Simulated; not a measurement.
# Ta_Zr (+1) in a 96-atom cell of ZrO2 (P2_1/c), part 2 of 2

Aim: the structure, spin and electronic states of Ta_Zr in ZrO2 (P2_1/c) with charge +1. The model is a cell of 96 host atoms with 1 Zr taken out and 1 Ta put in.

Plane-wave PAW DFT, r2SCAN; relaxation and single points of a defect supercell at fixed charge in a uniform background.

So far: The starting structure; Relaxation, r2SCAN.

## (3) Single point on the relaxed structure

Level of this step: plane-wave PAW DFT, r2SCAN; single point of a charged defect supercell on the structure relaxed with r2SCAN; PAW set soft_1.

The relaxed structure is kept and the sampling changed to a 2×2×2 shifted mesh. This run also reports how far each state near the gap is spread.

The sampling is now a 2×2×2 shifted mesh.

Contents of qp1.point/input.yaml:

```yaml
crystal:
  checkpoint: "../qp1.relax.run"
  host: checkpoint
total_charge: 1
basis:
  ecutwfc: 500
  xc_grid: 2
hamiltonian:
  xc: r2scan
  pseudopotentials: { kind: paw, paw: { folder: soft_1 } }
kpoints:
  mp_grid: { grid: [2, 2, 2], shift: [0.5, 0.5, 0.5] }
scf:
  occupations: { method: fermi_dirac, width: 0.01 }
  max_iter: 80
output:
  forces: true
  eigenvalues: true
  charged_corrections:
    epsilon: [[5.41, 0.0, 0.17], [0.0, 5.46, 0.0], [0.17, 0.0, 5.06]]
    static_epsilon: [[24.57, 0.0, 1.56], [0.0, 22.75, 0.0], [1.56, 0.0, 17.9]]
    defect_position: [0.638072, 0.521056, 0.60488]
  eigenstates: { localisation: true }
  populations: true
  band_densities: [{ bands: [v1, v1] }, { bands: [c1, c1] }]
  write_density: true
  write_potential: true
  volumetric_format: npy
  elf: true
checkpoint:
  read: "../qp1.relax.run"
  write: "../qp1.point.run"
  compress: false
  write_wavefunctions: false
  write_every: 100000
```

The run is started by

```
$ dft run input.yaml --threads 4 --pin off --max-ram 15073MiB --backend cpu --events-out ev --progress --plain --runs-dir out
```

Numbers of over 12 decimals in the logs are rounded to 6 here.

The log of the run:

```text
[...]
crystal.checkpoint: the structure is that of <dir>, a `relax` run, at its step 7: its result, under r2scan at a charge of 1 e; 96 atoms read, 0 with a starting moment; crystal.structure_sha256 for this input is
[...]
Crystal: 96 atoms, lattice volume = 1132.759 Å³
Basis set: ecut = 500 eV, 28759 PW (Γ), exchange–correlation on 160×160×160 points (8 copies of the dense FFT grid, shifted against one another)
Bands: 480, of which v1, the nominal top of the filled ones, is band 384 counted from 1 (383 counted from 0)
Symmetry: 1 space group operations
[...]
k-points: 4 of 8 (time reversal used)
[...]
Stability of the state it starts from, as read at its close in the unpolarized treatment: not read negative (Ritz values of 1 − χ₀K, real part plus size of imaginary part, from 0.92 to 1.4, by its mixing steps under no symmetry)
[...]
SCF iter   4: F=-176585.194498 eV  HF=-176585.194498 eV  |F-HF|=9.95e-9  |Δ(HF+E_count)|=   1.34e-9  Δρ=1.81e-6  dr2=2.12e-8  dr2_τ=2.48e-9  ethr=1.30e-11  ⟨swp⟩=10.8  Hψ=12824  notcnv=0
SCF 1 converged in 4 iterations: F = -176585.194498 eV  dr2 = 2.12e-8
[...]
SCF converged after 4 iterations
Free energy (F): -176585.194498 eV
[...]
Internal energy: -176585.194498 eV  (E = F + TS)
E sigma→0 (E₀):  -176585.194498 eV
Fermi energy:    12.048191 eV
[...]
--- Forces (eV/Å), atoms counted from 1 ---
  atom   1  Zr     0.00244482     0.00192245    -0.00169436
  atom   2  Zr    -0.00279127     0.00111838     0.00569309
  [... 21 atoms left out ...]
  atom  24  O      0.00002004    -0.00698934    -0.00244440
  [... 33 atoms left out ...]
  atom  58  O     -0.00055559     0.00291019    -0.00286820
  [... 9 atoms left out ...]
  atom  68  O      0.00154812    -0.00291599     0.00299474
  [... 6 atoms left out ...]
  atom  75  Zr     0.00473752    -0.00320041    -0.00658898
  [... 1 atom left out ...]
  atom  77  O     -0.00224968     0.00194843     0.00374554
  [... 10 atoms left out ...]
  atom  88  Ta     0.00324947    -0.00064007    -0.00275467
  [... 1 atom left out ...]
  atom  90  O      0.00470196     0.00424040    -0.00049907
  atom  91  O      0.00326969    -0.00042131     0.00715702
  [... 1 atom left out ...]
  atom  93  O      0.00170309     0.00072765    -0.00539145
  [... 3 atoms left out ...]
  max |Σ_I F_I| component: 1.32e-3 eV/Å
[...]
F Makov-Payne    = n/a  (the rows are of the electrons' constant alone; dft place-levels tells what screens the charge)
[...]
--- Band table (eV) ---
[...]
[... further k-points left out ...]
--- Löwdin populations: 96 sites ---
  site symbol       q [e]
     0     Zr     10.4312
     1     Zr     10.4334
  [... 21 atoms left out ...]
    23      O      6.6901
  [... 33 atoms left out ...]
    57      O      6.7562
  [... 9 atoms left out ...]
    67      O      6.7423
  [... 6 atoms left out ...]
    74     Zr     10.4279
  [... 1 atom left out ...]
    76      O      6.6967
  [... 10 atoms left out ...]
    87     Ta     11.1939
  [... 1 atom left out ...]
    89      O      6.6803
    90      O      6.7413
  [... 1 atom left out ...]
    92      O      6.7468
  [... 3 atoms left out ...]
  spilling = 0.004152 (of n_electrons = 768.000000)
--- Band densities, each state counted as filled ---
  window                                       electrons  max residual (eV)  cut levels
  bands: [v1, v1]                               2.000000             3.5e-9           0
  bands: [c1, c1]                               2.000000             9.1e-5           0
```

Run time: 4.2 min. Hardware: 4 threads of Arm Neoverse V2, shared host; peak memory 11 GiB; 17 min of CPU time.

Reading the cycles: dr2 is the Hartree energy of the density residual (eV), the measure of convergence; HF is the Harris–Foulkes estimate of the energy, which meets the free energy F at convergence.

Under r2SCAN at a 2×2×2 shifted mesh the largest force component on this structure is 0.01 eV/Å.

States next to the filling edge at the first k-point, on the run's own zero (eigenstates.tsv). The participation number counts the atoms that a state is spread over, of 96; bands count from 0.

```csv
spin,band,energy (eV),occupation,participation,largest share on,share
both,378,9.582,2.00,47.2,O12,0.05
both,379,9.619,2.00,47.5,O59,0.04
both,380,9.694,2.00,64.3,O66,0.03
both,381,9.730,2.00,42.3,O6,0.04
both,382,9.898,2.00,22.9,O12,0.07
both,383,9.943,2.00,23.2,O5,0.06
both,384,14.163,0.00,7.8,Ta88,0.34
both,385,14.247,0.00,15.6,Ta88,0.23
both,386,14.418,0.00,44.7,Ta88,0.09
both,387,14.489,0.00,45.9,Ta88,0.08
both,388,14.585,0.00,45.6,Ta88,0.07
```

Under r2SCAN at the first k-point of a 2×2×2 shifted mesh, the highest filled state is spread over 23 of 96 atoms, and the lowest empty one, 4.22 eV above it, is spread over 8 of 96 atoms.

Löwdin populations of the atoms near the centre, and their excess over far atoms of the same element, which can also hold differences between inequivalent host sites (the log counts sites from 0):

```csv
atom,distance from the centre (Å),electrons,excess
Ta88,0.03,11.194,-
O24,1.96,6.690,-0.032
O90,1.96,6.680,-0.042
O68,2.04,6.742,0.020
O77,2.07,6.697,-0.025
O91,2.08,6.741,0.019
O58,2.20,6.756,0.034
O93,2.21,6.747,0.025
```

Smooth density of the highest filled band in the ab plane at fractional z = 0.605, through the centre, with atoms of Zr and O and Ta within 0.45 Å of it.

Values in units of 1e-2 Å⁻³, 13 rows by 16 columns, each cell a mean:
```
0.8 0.0 0.0 0.0 0.0 0.0 0.2 0.8 0.1 0.0 0.0 0.0 0.0 0.1 1.8 8.5
1.0 0.1 0.0 0.0 0.0 0.0 0.1 0.3 0.1 0.0 0.0 0.0 0.0 0.0 0.3 1.7
0.1 0.1 0.0 0.0 0.0 0.0 0.0 0.0 0.0 0.0 0.0 0.0 0.0 0.0 0.0 0.1
1.2 0.7 0.1 0.0 0.0 0.0 0.0 0.0 0.0 0.0 0.0 0.0 0.0 0.0 0.0 0.2
0.8 0.5 0.1 0.0 0.0 0.0 0.0 0.0 0.1 0.0 0.0 0.0 0.0 0.0 0.0 0.1
0.0 0.0 0.0 0.0 0.0 0.0 0.0 0.0 0.0 0.0 0.0 0.0 0.0 0.0 0.0 0.1
0.5 0.0 0.0 0.0 0.0 0.0 0.1 0.3 0.1 0.0 0.0 0.0 0.0 0.1 0.9 2.9
1.0 0.1 0.0 0.0 0.0 0.0 0.1 0.7 0.2 0.0 0.0 0.0 0.0 0.1 1.4 6.8
0.5 0.1 0.0 0.0 0.0 0.0 0.0 0.0 0.1 0.0 0.0 0.0 0.0 0.0 0.1 0.5
0.4 0.3 0.1 0.0 0.0 0.0 0.0 0.0 0.0 0.0 0.0 0.0 0.0 0.0 0.0 0.1
1.7 1.0 0.1 0.0 0.0 0.0 0.0 0.0 0.1 0.1 0.0 0.0 0.0 0.0 0.0 0.2
0.1 0.1 0.0 0.0 0.0 0.0 0.0 0.0 0.0 0.0 0.0 0.0 0.0 0.0 0.0 0.1
0.1 0.0 0.0 0.0 0.0 0.0 0.0 0.0 0.0 0.0 0.0 0.0 0.0 0.0 0.2 0.4
```
Columns run along a (10.3 Å), rows up along b (10.5 Å). Atoms in or near the plane, at fractional coordinates: Zr at (0.36, 0.27), Zr at (0.14, 0.02), O at (0.48, 0.42), Zr at (0.36, 0.77), Zr at (0.14, 0.52), O at (0.47, 0.91), Zr at (0.86, 0.27), Zr at (0.64, 0.02), O at (0.97, 0.42), Zr at (0.86, 0.77), Ta at (0.64, 0.52), O at (0.97, 0.92).

Smooth density of the lowest empty band in the ab plane at fractional z = 0.605, through the centre, with atoms of Zr and O and Ta within 0.45 Å of it.

Ten steps, logarithmic in the rise over the least value, from '0' (0.00 Å⁻³) to '9' (0.43 Å⁻³), each cell a mean:
```
00011000000000000231110000000
00011000000000000121000000000
00000000011100000000000000000
00000000122100000000000000000
00000000011121000000000000100
00000001211221000000000000110
00000001112210000011000000000
00000000002221100133200000000
00011100001111000256410000000
00012100000000145478511000000
01211110000000379966775310000
12211221111000269867996420000
10022111111122123686776420001
00012000112223203675233321012
00000000122102411342001221000
00000000133123310010000122000
00000000022344210000000012210
00000001111343100000000012321
00000001013200000000000121110
00000000012200000000000111000
00001000001000000111100000000
00011000000000000022100000000
00100000000000011111100000000
00100110000000011111210000000
```
Columns run along a (10.3 Å), rows up along b (10.5 Å). Atoms in or near the plane, at fractional coordinates: Zr at (0.36, 0.27), Zr at (0.14, 0.02), O at (0.48, 0.42), Zr at (0.36, 0.77), Zr at (0.14, 0.52), O at (0.47, 0.91), Zr at (0.86, 0.27), Zr at (0.64, 0.02), O at (0.97, 0.42), Zr at (0.86, 0.77), Ta at (0.64, 0.52), O at (0.97, 0.92).

Electrostatic potential energy in the ab plane at fractional z = 0.605, through the centre, with atoms of Zr and O and Ta within 0.45 Å of it. With pseudopotentials it is smooth inside the atoms' cores, unlike the true potential.

Ten even steps from '0' (-46 eV) to '9' (17 eV), each cell a mean:
```
77411268999997786211478999976
48866789999963368766789999843
69999999988864479999999888854
99999998754577899999998755678
99999998510148999999987311368
99999997410047999999986200268
99999998632368999999997532479
88999999877789878999998877889
88888899999999978888899999999
98643478999999987534689999999
96200048999999985100268999999
86100037999999984000268999999
77411258999996576312478999976
48866789999973258766789999843
59999999988874469999999888853
99999999764578899999998654678
99999998520148999999987310368
99999998410047999999986200268
99999998632368999999987522479
88999999877789889999998877899
88888889999999988888899999999
98643478999999997533689999999
96200148999999985100268999999
86100037999999984000168999999
```
Columns run along a (10.3 Å; values clipped at the 3rd and 97th percentile), rows up along b (10.5 Å). Atoms in or near the plane, at fractional coordinates: Zr at (0.36, 0.27), Zr at (0.14, 0.02), O at (0.48, 0.42), Zr at (0.36, 0.77), Zr at (0.14, 0.52), O at (0.47, 0.91), Zr at (0.86, 0.27), Zr at (0.64, 0.02), O at (0.97, 0.42), Zr at (0.86, 0.77), Ta at (0.64, 0.52), O at (0.97, 0.92).

From the caveats of place-levels on the r2SCAN run of this state at a 2×2×2 shifted mesh, each cut to its opening words:

- charge +1: it parts from the run at its places by a charge that spreads by about 2.7 Å along one vector (1.8 Å or more is wide), by its potential at epsilon [[5.41, 0, [...]
- charge +1: its displacements don't fall off away from the defect: farther atoms stand 0.011 Å off the host's places

## (4) Outcome

```yaml
charge: +1
total_moment: none, the run has no spin polarisation
energy_gained_in_the_first_finished_relaxation_of_this_state_as_set_up: 2.67 eV, from the randomly displaced start
largest_displacement_from_the_ideal_sites: 0.12 Å
neighbours_of_ta88: O 1.94, O 1.97, O 2.05, O 2.07, O 2.07, O 2.19, O 2.22 Å
move_of_ta88_off_its_site: 0.02 Å
highest_filled_state_at_the_first_k_point: spread over 23 of 96 atoms
lowest_empty_state_at_the_first_k_point: 4.22 eV above it, spread over 8 of 96 atoms
```

What this shows: At charge +1 the cell relaxes by 2.67 eV from its start (a figure that depends in part on that start) in its first finished relaxation; after the last one (r2SCAN) atoms stand up to 0.12 Å from the ideal sites; at the first k-point the highest filled state is spread over 23 of 96 atoms and the lowest empty one lies 4.22 eV above it. place-levels (r2SCAN) holds charge +1 at 0 μB, and puts (+1/0) at 3.90 eV above the valence top, with a gap of 4.16 eV. The energy fell by 2.666 eV from the randomly displaced start; against the sites as typed, O68 ends farthest off, by 0.12 Å, once the mean shift is taken out. Against a neutral run at the same places, place-levels reads the difference in charge as wide (2.70 Å where it is widest against the cell, wide from 1.76 Å); the carrier so read can be that of either run. Keep in mind: r2SCAN makes the gap too small and tends to spread out bound carriers; spin–orbit coupling, which can matter with heavy atoms, is left out.

[Logs are printed without paths, hosts, clocks, repeated set-up lines and the standing remarks that a program may print on its own settings, such as how far it seeks lower states.]

[Hosts, paths, dates, database ids (printed as entryN), source tags and the programs' standing remarks are cut or masked in the printed files.]

[A defect's name tells the site on which it was built; relaxed atoms can leave that site.]

[For some hosts the program warned that the k-mesh of the response run may be too coarse for force constants and the static dielectric constant; such warnings are not shown here.]
